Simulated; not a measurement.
**P_S (+1) in a 54-atom cell of ZnS (F-43m)**

Aim: the structure, spin and electronic states of P_S in ZnS (F-43m) with charge +1. The model is a cell of 54 host atoms with 1 S taken out and 1 P put in.

Main program and level: unnamed code; plane-wave PAW DFT, r2SCAN; relaxation and single points of a defect supercell at fixed charge in a uniform background.

## Step 1: The starting structure

The cell holds 54 atoms: 27 Zn, 26 S and 1 P. Its edges and angles: a = 11.435 Å, b = 11.435 Å, c = 11.435 Å, α = 60.0°, β = 60.0°, γ = 60.0°. It derives from ZnS (space group F-43m). Nearest the centre at fractional (0.250, 0.583, 0.583): P10 at 0.00 Å, Zn35 at 2.33 Å, Zn17 at 2.33 Å, Zn29 at 2.33 Å, Zn33 at 2.33 Å, S16 at 3.81 Å, S12 at 3.81 Å, S52 at 3.81 Å. The cell carries charge +1.

Known beforehand: the electronic dielectric constant, 6.09, and the static one, 9.21, computed on the host (DFPT, PBEsol, on the r2SCAN cell), and a cell off the functional's own equilibrium shifts the ionic part.

The cell's shortest repeat is 11.4 Å.

## Step 2: Geometry, r2SCAN

Each atom starts 0.05 Å or so off its site in a random direction: a symmetric start keeps its symmetry, and would miss off-centre moves and Jahn–Teller distortions. Forces are taken at one point at (¼, ¼, ¼). The cell holds 1 electron fewer than the neutral one, with a uniform background that keeps it neutral on the whole.

Contents of qp1.relax/input.yaml:

```yaml
crystal:
  lattice:
    - [0.0, 8.08548368, 8.08548368]
    - [8.08548368, 0.0, 8.08548368]
    - [8.08548368, 8.08548368, 0.0]
  atoms:
    - { symbol: Zn, position: [0.0, 0.0, 0.0] }
    - { symbol: S, position: [0.25, 0.25, 0.25] }
    - { symbol: Zn, position: [0.0, 0.0, 0.33333333] }
    - { symbol: S, position: [0.25, 0.25, 0.58333333] }
    - { symbol: Zn, position: [0.0, 0.0, 0.66666667] }
    - { symbol: S, position: [0.25, 0.25, 0.91666667] }
    - { symbol: Zn, position: [0.0, 0.33333333, 0.0] }
    - { symbol: S, position: [0.25, 0.58333333, 0.25] }
    - { symbol: Zn, position: [0.0, 0.33333333, 0.33333333] }
    - { symbol: P, position: [0.25, 0.58333333, 0.58333333] }
    - { symbol: Zn, position: [0.0, 0.33333333, 0.66666667] }
    - { symbol: S, position: [0.25, 0.58333333, 0.91666667] }
    - { symbol: Zn, position: [0.0, 0.66666667, 0.0] }
    - { symbol: S, position: [0.25, 0.91666667, 0.25] }
    - { symbol: Zn, position: [0.0, 0.66666667, 0.33333333] }
    - { symbol: S, position: [0.25, 0.91666667, 0.58333333] }
    - { symbol: Zn, position: [0.0, 0.66666667, 0.66666667] }
    - { symbol: S, position: [0.25, 0.91666667, 0.91666667] }
    - { symbol: Zn, position: [0.33333333, 0.0, 0.0] }
    - { symbol: S, position: [0.58333333, 0.25, 0.25] }
    - { symbol: Zn, position: [0.33333333, 0.0, 0.33333333] }
    - { symbol: S, position: [0.58333333, 0.25, 0.58333333] }
    - { symbol: Zn, position: [0.33333333, 0.0, 0.66666667] }
    - { symbol: S, position: [0.58333333, 0.25, 0.91666667] }
    - { symbol: Zn, position: [0.33333333, 0.33333333, 0.0] }
    - { symbol: S, position: [0.58333333, 0.58333333, 0.25] }
    - { symbol: Zn, position: [0.33333333, 0.33333333, 0.33333333] }
    - { symbol: S, position: [0.58333333, 0.58333333, 0.58333333] }
    - { symbol: Zn, position: [0.33333333, 0.33333333, 0.66666667] }
    - { symbol: S, position: [0.58333333, 0.58333333, 0.91666667] }
    - { symbol: Zn, position: [0.33333333, 0.66666667, 0.0] }
    - { symbol: S, position: [0.58333333, 0.91666667, 0.25] }
    - { symbol: Zn, position: [0.33333333, 0.66666667, 0.33333333] }
    - { symbol: S, position: [0.58333333, 0.91666667, 0.58333333] }
    - { symbol: Zn, position: [0.33333333, 0.66666667, 0.66666667] }
    - { symbol: S, position: [0.58333333, 0.91666667, 0.91666667] }
    - { symbol: Zn, position: [0.66666667, 0.0, 0.0] }
    - { symbol: S, position: [0.91666667, 0.25, 0.25] }
    - { symbol: Zn, position: [0.66666667, 0.0, 0.33333333] }
    - { symbol: S, position: [0.91666667, 0.25, 0.58333333] }
    - { symbol: Zn, position: [0.66666667, 0.0, 0.66666667] }
    - { symbol: S, position: [0.91666667, 0.25, 0.91666667] }
    - { symbol: Zn, position: [0.66666667, 0.33333333, 0.0] }
    - { symbol: S, position: [0.91666667, 0.58333333, 0.25] }
    - { symbol: Zn, position: [0.66666667, 0.33333333, 0.33333333] }
    - { symbol: S, position: [0.91666667, 0.58333333, 0.58333333] }
    - { symbol: Zn, position: [0.66666667, 0.33333333, 0.66666667] }
    - { symbol: S, position: [0.91666667, 0.58333333, 0.91666667] }
    - { symbol: Zn, position: [0.66666667, 0.66666667, 0.0] }
    - { symbol: S, position: [0.91666667, 0.91666667, 0.25] }
    - { symbol: Zn, position: [0.66666667, 0.66666667, 0.33333333] }
    - { symbol: S, position: [0.91666667, 0.91666667, 0.58333333] }
    - { symbol: Zn, position: [0.66666667, 0.66666667, 0.66666667] }
    - { symbol: S, position: [0.91666667, 0.91666667, 0.91666667] }
  host:
    repeats: [3, 3, 3]
    atoms:
      - { symbol: Zn, position: [0.0, 0.0, 0.0] }
      - { symbol: S, position: [0.75, 0.75, 0.75] }
total_charge: 1
basis:
  ecutwfc: 500
  xc_grid: 2
hamiltonian:
  xc: r2scan
  pseudopotentials: { kind: paw, paw: { folder: soft_1 } }
kpoints:
  mp_grid: { grid: [1, 1, 1], shift: [0.25, 0.25, 0.25] }
scf:
  occupations: { method: fixed }
  max_iter: 60
output:
  forces: true
  charged_corrections:
    epsilon: 6.09
    static_epsilon: 9.21
    defect_position: [0.25, 0.583333, 0.583333]
relax:
  f_tol: 0.02
  max_steps: 80
  random_displacement: { amplitude: 0.05, seed: 5977 }
checkpoint:
  write: "../qp1.relax.run"
  compress: false
  write_wavefunctions: true
  write_every: 100000
```

Launch:

```sh
$ dft run input.yaml --threads 4 --pin off --max-ram 15073MiB --backend cpu --events-out ev --progress --plain --runs-dir out
```

Numbers of over 12 decimals in the logs are rounded to 6 here.

The log of the run:

```text
[... repeated set-up lines and file paths are left out, and long positions are rounded to six places ...]
Engine: dft, aarch64-unknown-linux-gnu
Pseudopotentials: kind: paw
Pseudopotential: Zn, paw, valence charge 12, recommended cutoff 500 eV (meta_gga), soft_1/Zn.paw
Pseudopotential: S, paw, valence charge 6, recommended cutoff 500 eV (meta_gga), soft_1/S.paw
Pseudopotential: P, paw, valence charge 5, recommended cutoff 500 eV (meta_gga), soft_1/P.paw
Functional definition: r2SCAN
  parameter k0 = 0.174
  parameter k1 = 0.065
  parameter a1 = 4.9479
  exchange = r2scan_x(k0 = k0, k1 = k1, a1 = a1)
  correlation = r2scan_c
Crystal: 54 atoms, lattice volume = 1057.178 Å³
Basis set: ecut = 500 eV, 26813 PW (Γ), exchange–correlation on 180×180×180 points (8 copies of the dense FFT grid, shifted against one another)
Bands: 296, of which v1, the nominal top of the filled ones, is band 242 counted from 1 (241 counted from 0)
Symmetry: 1 space group operations
k-points: 1
Non-local potential: Zn, projectors of the file, l = 0: 2, l = 1: 2, l = 2: 3, l = 3: 1
Non-local potential: S, projectors of the file, l = 0: 2, l = 1: 2, l = 2: 1
Non-local potential: P, projectors of the file, l = 0: 2, l = 1: 2, l = 2: 1
PAW form: soft (Blöchl's): semilocal exchange-correlation on the pseudo side does not see the compensation charge
PAW frozen core: Zn, regenerated for the run's functional (the file was generated under x = pbe(κ = 0.804, μ = 0.219515), c = pbe(β = 0.066725))
PAW frozen core: S, regenerated for the run's functional (the file was generated under x = pbe(κ = 0.804, μ = 0.219515), c = pbe(β = 0.066725))
PAW frozen core: P, regenerated for the run's functional (the file was generated under x = pbe(κ = 0.804, μ = 0.219515), c = pbe(β = 0.066725))
PAW one-centre angular grid: Zn, 590 points (default); XC on 160 Gauss nodes
PAW one-centre angular grid: S, 302 points (default); XC on 160 Gauss nodes
PAW one-centre angular grid: P, 302 points (default); XC on 160 Gauss nodes
Initial density: superposition of atomic densities (chi_scale 0.1, normalization cell, long waves kept (reshape's long-wave potential 0.13 eV rms))
Initial wavefunctions: pseudopotential atomic-orbital guess
Functional: x = r2scan, c = r2scan; τ floored in thin density (d = 2e-4 eV/Å³)
SCF iter   1: F=—  HF=-114159.976704 eV  |F-HF|=—  |Δ(HF+E_count)|=         —  Δρ=6.02e-2  dr2=2.50e1  dr2_τ=3.90e-1  ethr=3.10e-3  ⟨swp⟩=5.0  Hψ=1077  notcnv=0  defer=52
preconditioner: auto → Resta (q_TF=auto, 2.395 Å⁻¹)  ε∞=5.4  [insulator: Δε(μ)=0.032 eV  Ē_g=11.974 eV  n_scr=258 (ndim 8)  ℏωp=25.1 eV  f_vac=0.000  ε∞_Penn≈5.4]
SCF iter   2: F=—  HF=-114156.245636 eV  |F-HF|=—  |Δ(HF+E_count)|=    3.73e0  Δρ=1.90e-2  dr2=3.51e0  dr2_τ=6.34e-2  ethr=3.10e-3  ⟨swp⟩=2.0  Hψ=543  notcnv=0  defer=52
SCF iter   3: F=—  HF=-114156.261145 eV  |F-HF|=—  |Δ(HF+E_count)|=   1.55e-2  Δρ=1.48e-2  dr2=1.97e0  dr2_τ=2.19e-2  ethr=7.24e-4  ⟨swp⟩=2.0  Hψ=540  notcnv=0  defer=52
SCF iter   4: F=—  HF=-114156.285401 eV  |F-HF|=—  |Δ(HF+E_count)|=   2.43e-2  Δρ=6.73e-3  dr2=6.24e-1  dr2_τ=1.79e-2  ethr=4.08e-4  ⟨swp⟩=3.0  Hψ=465  notcnv=0  defer=52
SCF iter   5: F=—  HF=-114156.252233 eV  |F-HF|=—  |Δ(HF+E_count)|=   3.32e-2  Δρ=4.59e-3  dr2=2.40e-1  dr2_τ=1.78e-3  ethr=1.29e-4  ⟨swp⟩=2.0  Hψ=472  notcnv=0  defer=52
SCF iter   6: F=—  HF=-114156.316042 eV  |F-HF|=—  |Δ(HF+E_count)|=   6.38e-2  Δρ=6.60e-3  dr2=6.98e-1  dr2_τ=7.24e-3  ethr=4.96e-5  ⟨swp⟩=3.0  Hψ=466  notcnv=0  defer=52  recentre
SCF iter   7: F=—  HF=-114156.259905 eV  |F-HF|=—  |Δ(HF+E_count)|=   5.61e-2  Δρ=4.33e-3  dr2=3.14e-1  dr2_τ=2.94e-3  ethr=4.96e-5  ⟨swp⟩=3.0  Hψ=465  notcnv=0  defer=52
SCF iter   8: F=—  HF=-114156.248453 eV  |F-HF|=—  |Δ(HF+E_count)|=   1.15e-2  Δρ=4.85e-3  dr2=3.54e-1  dr2_τ=2.94e-3  ethr=4.96e-5  ⟨swp⟩=2.0  Hψ=247  notcnv=0  defer=52
SCF iter   9: F=—  HF=-114156.264979 eV  |F-HF|=—  |Δ(HF+E_count)|=   1.65e-2  Δρ=3.73e-3  dr2=2.19e-1  dr2_τ=3.09e-3  ethr=4.96e-5  ⟨swp⟩=2.0  Hψ=463  notcnv=0  defer=52
SCF iter  10: F=—  HF=-114156.265237 eV  |F-HF|=—  |Δ(HF+E_count)|=   2.58e-4  Δρ=3.62e-3  dr2=1.95e-1  dr2_τ=4.07e-4  ethr=4.53e-5  ⟨swp⟩=2.0  Hψ=247  notcnv=0  defer=52
SCF iter  11: F=—  HF=-114156.256477 eV  |F-HF|=—  |Δ(HF+E_count)|=   8.76e-3  Δρ=3.20e-3  dr2=1.56e-1  dr2_τ=6.00e-4  ethr=4.03e-5  ⟨swp⟩=1.0  Hψ=246  notcnv=0  defer=52
SCF iter  12: F=—  HF=-114156.247235 eV  |F-HF|=—  |Δ(HF+E_count)|=   9.24e-3  Δρ=2.74e-3  dr2=1.19e-1  dr2_τ=6.64e-4  ethr=3.22e-5  ⟨swp⟩=1.0  Hψ=246  notcnv=0  defer=52
SCF iter  13: F=—  HF=-114156.261660 eV  |F-HF|=—  |Δ(HF+E_count)|=   1.44e-2  Δρ=5.23e-3  dr2=4.31e-1  dr2_τ=3.46e-3  ethr=2.45e-5  ⟨swp⟩=2.0  Hψ=247  notcnv=0  defer=52  recentre
SCF iter  14: F=—  HF=-114156.247623 eV  |F-HF|=—  |Δ(HF+E_count)|=   1.40e-2  Δρ=4.63e-3  dr2=3.34e-1  dr2_τ=2.61e-3  ethr=2.45e-5  ⟨swp⟩=1.0  Hψ=323  notcnv=0  defer=52
SCF iter  15: F=—  HF=-114156.245330 eV  |F-HF|=—  |Δ(HF+E_count)|=   2.29e-3  Δρ=2.40e-3  dr2=9.57e-2  dr2_τ=1.13e-3  ethr=2.45e-5  ⟨swp⟩=1.0  Hψ=246  notcnv=0  defer=50
SCF iter  16: F=—  HF=-114156.246539 eV  |F-HF|=—  |Δ(HF+E_count)|=   1.21e-3  Δρ=2.62e-3  dr2=1.07e-1  dr2_τ=4.99e-4  ethr=1.98e-5  ⟨swp⟩=1.0  Hψ=246  notcnv=0  defer=50
SCF iter  17: F=—  HF=-114156.245206 eV  |F-HF|=—  |Δ(HF+E_count)|=   1.33e-3  Δρ=3.27e-3  dr2=1.74e-1  dr2_τ=1.65e-3  ethr=1.98e-5  ⟨swp⟩=1.0  Hψ=246  notcnv=0  defer=50
SCF iter  18: F=—  HF=-114156.246409 eV  |F-HF|=—  |Δ(HF+E_count)|=   1.20e-3  Δρ=4.43e-3  dr2=3.10e-1  dr2_τ=1.24e-3  ethr=1.98e-5  ⟨swp⟩=1.0  Hψ=246  notcnv=0  defer=50
SCF iter  19: F=—  HF=-114156.244652 eV  |F-HF|=—  |Δ(HF+E_count)|=   1.76e-3  Δρ=1.32e-3  dr2=2.93e-2  dr2_τ=1.75e-4  ethr=1.98e-5  ⟨swp⟩=1.0  Hψ=246  notcnv=0  defer=50
SCF iter  20: F=—  HF=-114156.245029 eV  |F-HF|=—  |Δ(HF+E_count)|=   3.77e-4  Δρ=2.84e-3  dr2=1.31e-1  dr2_τ=9.00e-4  ethr=6.05e-6  ⟨swp⟩=1.0  Hψ=246  notcnv=0  defer=50  recentre
SCF iter  21: F=—  HF=-114156.244934 eV  |F-HF|=—  |Δ(HF+E_count)|=   9.56e-5  Δρ=1.83e-3  dr2=5.20e-2  dr2_τ=3.99e-4  ethr=6.05e-6  ⟨swp⟩=1.0  Hψ=246  notcnv=0  defer=50
SCF iter  22: F=—  HF=-114156.244622 eV  |F-HF|=—  |Δ(HF+E_count)|=   3.11e-4  Δρ=6.26e-4  dr2=6.18e-3  dr2_τ=1.77e-5  ethr=6.05e-6  ⟨swp⟩=1.0  Hψ=246  notcnv=0  defer=50
SCF iter  23: F=—  HF=-114156.245326 eV  |F-HF|=—  |Δ(HF+E_count)|=   7.03e-4  Δρ=9.10e-4  dr2=1.39e-2  dr2_τ=1.19e-4  ethr=1.28e-6  ⟨swp⟩=1.0  Hψ=246  notcnv=0  defer=50
SCF iter  24: F=—  HF=-114156.245370 eV  |F-HF|=—  |Δ(HF+E_count)|=   4.42e-5  Δρ=1.58e-3  dr2=4.21e-2  dr2_τ=2.00e-4  ethr=1.28e-6  ⟨swp⟩=1.0  Hψ=246  notcnv=0  defer=50  recentre
[...]
SCF iter   8: F=—  HF=-114156.903364 eV  |F-HF|=—  |Δ(HF+E_count)|=   3.76e-3  Δρ=6.04e-4  dr2=6.62e-3  dr2_τ=4.77e-5  ethr=1.26e-6  ⟨swp⟩=2.0  Hψ=463  notcnv=0  defer=52
SCF iter   9: F=—  HF=-114156.903059 eV  |F-HF|=—  |Δ(HF+E_count)|=   3.05e-4  Δρ=5.10e-4  dr2=4.65e-3  dr2_τ=4.02e-5  ethr=1.26e-6  ⟨swp⟩=1.0  Hψ=323  notcnv=0  defer=50
SCF iter  10: F=—  HF=-114156.903052 eV  |F-HF|=—  |Δ(HF+E_count)|=   7.02e-6  Δρ=3.24e-4  dr2=2.02e-3  dr2_τ=1.11e-5  ethr=9.60e-7  ⟨swp⟩=1.0  Hψ=246  notcnv=0  defer=50
SCF iter  11: F=—  HF=-114156.902891 eV  |F-HF|=—  |Δ(HF+E_count)|=   1.61e-4  Δρ=3.18e-4  dr2=1.79e-3  dr2_τ=1.12e-5  ethr=4.16e-7  ⟨swp⟩=1.0  Hψ=246  notcnv=0  defer=50
SCF iter  12: F=—  HF=-114156.902795 eV  |F-HF|=—  |Δ(HF+E_count)|=   9.55e-5  Δρ=2.06e-4  dr2=7.38e-4  dr2_τ=4.64e-6  ethr=3.70e-7  ⟨swp⟩=1.0  Hψ=246  notcnv=0  defer=50
SCF iter  13: F=—  HF=-114156.902768 eV  |F-HF|=—  |Δ(HF+E_count)|=   2.71e-5  Δρ=5.53e-4  dr2=4.80e-3  dr2_τ=3.56e-5  ethr=1.52e-7  ⟨swp⟩=2.0  Hψ=462  notcnv=0  defer=50  recentre
SCF iter  14: F=—  HF=-114156.902770 eV  |F-HF|=—  |Δ(HF+E_count)|=   1.63e-6  Δρ=1.68e-4  dr2=4.60e-4  dr2_τ=1.89e-6  ethr=1.52e-7  ⟨swp⟩=2.0  Hψ=462  notcnv=0  defer=50
SCF iter  15: F=—  HF=-114156.902764 eV  |F-HF|=—  |Δ(HF+E_count)|=   6.12e-6  Δρ=7.87e-5  dr2=1.07e-4  dr2_τ=4.01e-7  ethr=9.51e-8  ⟨swp⟩=1.0  Hψ=246  notcnv=0  defer=50
SCF iter  16: F=—  HF=-114156.902745 eV  |F-HF|=—  |Δ(HF+E_count)|=   1.86e-5  Δρ=2.45e-5  dr2=9.48e-6  dr2_τ=1.14e-7  ethr=2.21e-8  ⟨swp⟩=2.0  Hψ=247  notcnv=0  defer=50
SCF iter  17: F=—  HF=-114156.903378 eV  |F-HF|=—  |Δ(HF+E_count)|=   6.33e-4  Δρ=2.46e-5  dr2=9.52e-6  dr2_τ=8.60e-8  ethr=1.96e-9  ⟨swp⟩=2.0  Hψ=248  notcnv=0  defer=50
SCF iter  18: F=—  HF=-114156.903378 eV  |F-HF|=—  |Δ(HF+E_count)|=   7.32e-8  Δρ=5.54e-6  dr2=4.69e-7  dr2_τ=2.96e-9  ethr=1.96e-9  ⟨swp⟩=1.0  Hψ=246  notcnv=0  defer=50
SCF iter  19: F=—  HF=-114156.903378 eV  |F-HF|=—  |Δ(HF+E_count)|=   2.11e-8  Δρ=5.71e-6  dr2=4.98e-7  dr2_τ=4.45e-9  ethr=9.69e-11  ⟨swp⟩=2.0  Hψ=460  notcnv=0  defer=50
SCF iter  20: F=-114156.903378 eV  HF=-114156.903378 eV  |F-HF|=4.11e-8  |Δ(HF+E_count)|=   6.72e-9  Δρ=2.02e-6  dr2=6.41e-8  dr2_τ=8.73e-10  ethr=2.07e-11  ⟨swp⟩=3.0  Hψ=1004  notcnv=0
SCF 16 converged in 20 iterations: F = -114156.903378 eV  dr2 = 6.41e-8
relax step  16: F+E_penalty+E_count = -114156.90337781 eV  Δ(F+E_penalty+E_count) = -2.315e-4 eV  max|allowed force component| = 1.876e-2 eV/Å  Δτ_max = 0.0055 Å  (20 SCF iters, accepted)
NSCF: frozen V_eff on 1 k-points
the band table was solved once a step of the walk had ended and its energy, with any forces and stress, was formed, with the checks that follow a solve (1316 applications of the Hamiltonian). They found nothing against the state; [...]
iter 1 solved again at ethr=1.28e-11 eV; its pass at ethr=3.10e-3 eV (dr2=6.19e-8 eV) is discarded
SCF iter   1: F=—  HF=-114156.903378 eV  |F-HF|=—  |Δ(HF+E_count)|=         —  Δρ=2.02e-6  dr2=6.41e-8  dr2_τ=8.73e-10  ethr=1.28e-11  ⟨swp⟩=1.0  Hψ=824  notcnv=0
SCF iter   2: F=—  HF=-114156.903378 eV  |F-HF|=—  |Δ(HF+E_count)|=   1.04e-7  Δρ=3.06e-5  dr2=1.50e-5  dr2_τ=1.23e-7  ethr=1.28e-11  ⟨swp⟩=4.0  Hψ=999  notcnv=0  recentre
SCF iter   3: F=—  HF=-114156.903378 eV  |F-HF|=—  |Δ(HF+E_count)|=   1.04e-7  Δρ=2.57e-6  dr2=1.05e-7  dr2_τ=9.95e-10  ethr=1.28e-11  ⟨swp⟩=2.0  Hψ=462  notcnv=0
SCF iter   4: F=-114156.903378 eV  HF=-114156.903378 eV  |F-HF|=2.91e-11  |Δ(HF+E_count)|=  6.40e-10  Δρ=2.78e-7  dr2=1.10e-9  dr2_τ=1.02e-11  ethr=1.28e-11  ⟨swp⟩=1.0  Hψ=546  notcnv=0
SCF 17 converged in 4 iterations: F = -114156.903378 eV  dr2 = 1.10e-9
NSCF: frozen V_eff on 1 k-points
the band table was solved once a step of the walk had ended and its energy, with any forces and stress, was formed, with the checks that follow a solve (901 applications of the Hamiltonian). They found nothing against the state; [...]
SCF converged after 4 iterations
Free energy (F): -114156.903378 eV
Harris-Foulkes:  -114156.903378 eV  (|F-HF|=2.91e-11)
Internal energy: -114156.903378 eV  (E = F + TS)
E sigma→0 (E₀):  -114156.903378 eV
Fermi energy:    5.728055 eV
--- Per-component energies (eV) ---
  E_band       = -45.719305
  E_kinetic    = 6755.087459
  E_local      = -61242.074992  (includes V_loc(G=0)·N_el)
  E_nonlocal   = 23225.011841
  E_hartree    = 23414.207309
  E_xc         = -4131.083001
  E_vxc        = -3755.763633  (∫ρ·V_xc dr)
  E_paw        = -68341.959162  (= ΣΔE_a)
  E_vpaw       = -12038.601858  (= ΣTr[D̂ρ^β])
  E_aug_tail   = 0.001855  (compensation charges beyond the density's cutoff)
  E_vtau       = 182.205945  (kinetic-family band-sum trace: ∫τ·v_τ [+ j·A + Jᵃ·Aᵃ] dr)
  E_ewald      = -33828.219254
  E_core_change = -7.875432  (= ΣΔE_core)
  E_smearing   = -0.000000  (= −TS)
  E_closure    = 0.000000  (closes the sum)
  E_deformation_potential = 11.926701  (in the stress; not in F)
  Σ components = -114156.903378   (vs F -114156.903378, Δ=0.00e0)
--- Forces (eV/Å), atoms counted from 1 ---
  atom   1  Zn     0.00175685     0.00154417    -0.00155656
  atom   2  S     -0.00140827    -0.00301203     0.00007527
  [... 7 atoms left out ...]
  atom  10  P      0.00774511    -0.00796908    -0.00710578
  [... 1 atom left out ...]
  atom  12  S      0.00543589    -0.00104779     0.00265108
  [... 3 atoms left out ...]
  atom  16  S      0.00053105     0.00185932     0.00118375
  atom  17  Zn     0.00417805    -0.00673134    -0.00323476
  [... 10 atoms left out ...]
  atom  28  S     -0.00006180     0.00788108     0.00659290
  atom  29  Zn    -0.00330035     0.01790871    -0.00990651
  [... 3 atoms left out ...]
  atom  33  Zn     0.00260090    -0.01691777     0.01555959
  [... 1 atom left out ...]
  atom  35  Zn     0.01878721     0.01169599     0.01581096
  [... 12 atoms left out ...]
  atom  48  S      0.00008081     0.00637753    -0.00143084
  [... 3 atoms left out ...]
  atom  52  S     -0.00056003     0.00192667     0.00639821
  [... 2 atoms left out ...]
  max |Σ_I F_I| component: 1.32e-3 eV/Å
--- Charged-cell corrections in eV (Makov–Payne, q = +1.000 e, ε = 9.210) ---
  F (periodic)     = -114156.903378  (uncorrected; the corrections below are reported, never added to it)
  E_corr1          = +0.221642  (monopole, q²α_M/2εL)
  F Makov-Payne    = -114156.681736  (F + E_corr1; no measured alignment; for a localised charge, not one spread in a band: unchecked)
  no potential alignment in this run, which stands beside a crystal: run the host's input off dft write-host-input, and read the two finished runs by dft place-levels (neither reads a slab, a wire or a sheet, whose cell leaves a vacuum)
--- Band table (eV) ---
  k-point 0: bands = ["-8.0666", "-7.6906", "-7.5185", "-7.5061", [... 288 left out ...] "12.6738", "12.7795", "12.9069", "12.9191"]
--- Relaxed structure (16 steps of the walk, 13 accepted, 0 SCFs on fresh bases) ---
  F+E_penalty+E_count = -114156.90337781 eV   max|allowed force component| = 1.876e-2 eV/Å
  atoms:
    - { symbol: Zn, position: [0.001488, -0.000486, -0.000717] }
    - { symbol: S, position: [0.249535, 0.250506, 0.251190] }
    [... 7 atoms left out ...]
    - { symbol: P, position: [0.255609, 0.581311, 0.582978] }
    [... 1 atom left out ...]
    - { symbol: S, position: [0.252388, 0.582882, 0.917329] }
    [... 3 atoms left out ...]
    - { symbol: S, position: [0.251615, 0.916980, 0.584132] }
    - { symbol: Zn, position: [-0.003678, 0.667746, 0.662021] }
    [... 10 atoms left out ...]
    - { symbol: S, position: [0.585495, 0.583706, 0.583872] }
    - { symbol: Zn, position: [0.325658, 0.336235, 0.670942] }
    [... 3 atoms left out ...]
    - { symbol: Zn, position: [0.323727, 0.672241, 0.334989] }
    [... 1 atom left out ...]
    - { symbol: Zn, position: [0.333480, 0.664843, 0.665156] }
    [... 12 atoms left out ...]
    - { symbol: S, position: [0.921244, 0.583133, 0.913173] }
    [... 3 atoms left out ...]
    - { symbol: S, position: [0.918894, 0.916976, 0.582145] }
    [... 2 atoms left out ...]
```

Run time: 14 min. Hardware: 4 threads of Arm Neoverse V1, shared host; peak memory 2.9 GiB; 53 min of CPU time.

(Continued in part 2 of 2.)

[Logs are printed without paths, hosts, clocks, repeated set-up lines and the standing remarks that a program may print on its own settings, such as how far it seeks lower states.]

[Hosts, paths, dates, database ids (printed as entryN), source tags and the programs' standing remarks are cut or masked in the printed files.]

[A defect's name tells the site on which it was built; relaxed atoms can leave that site.]

[For some hosts the program warned that the k-mesh of the response run may be too coarse for force constants and the static dielectric constant; such warnings are not shown here.]
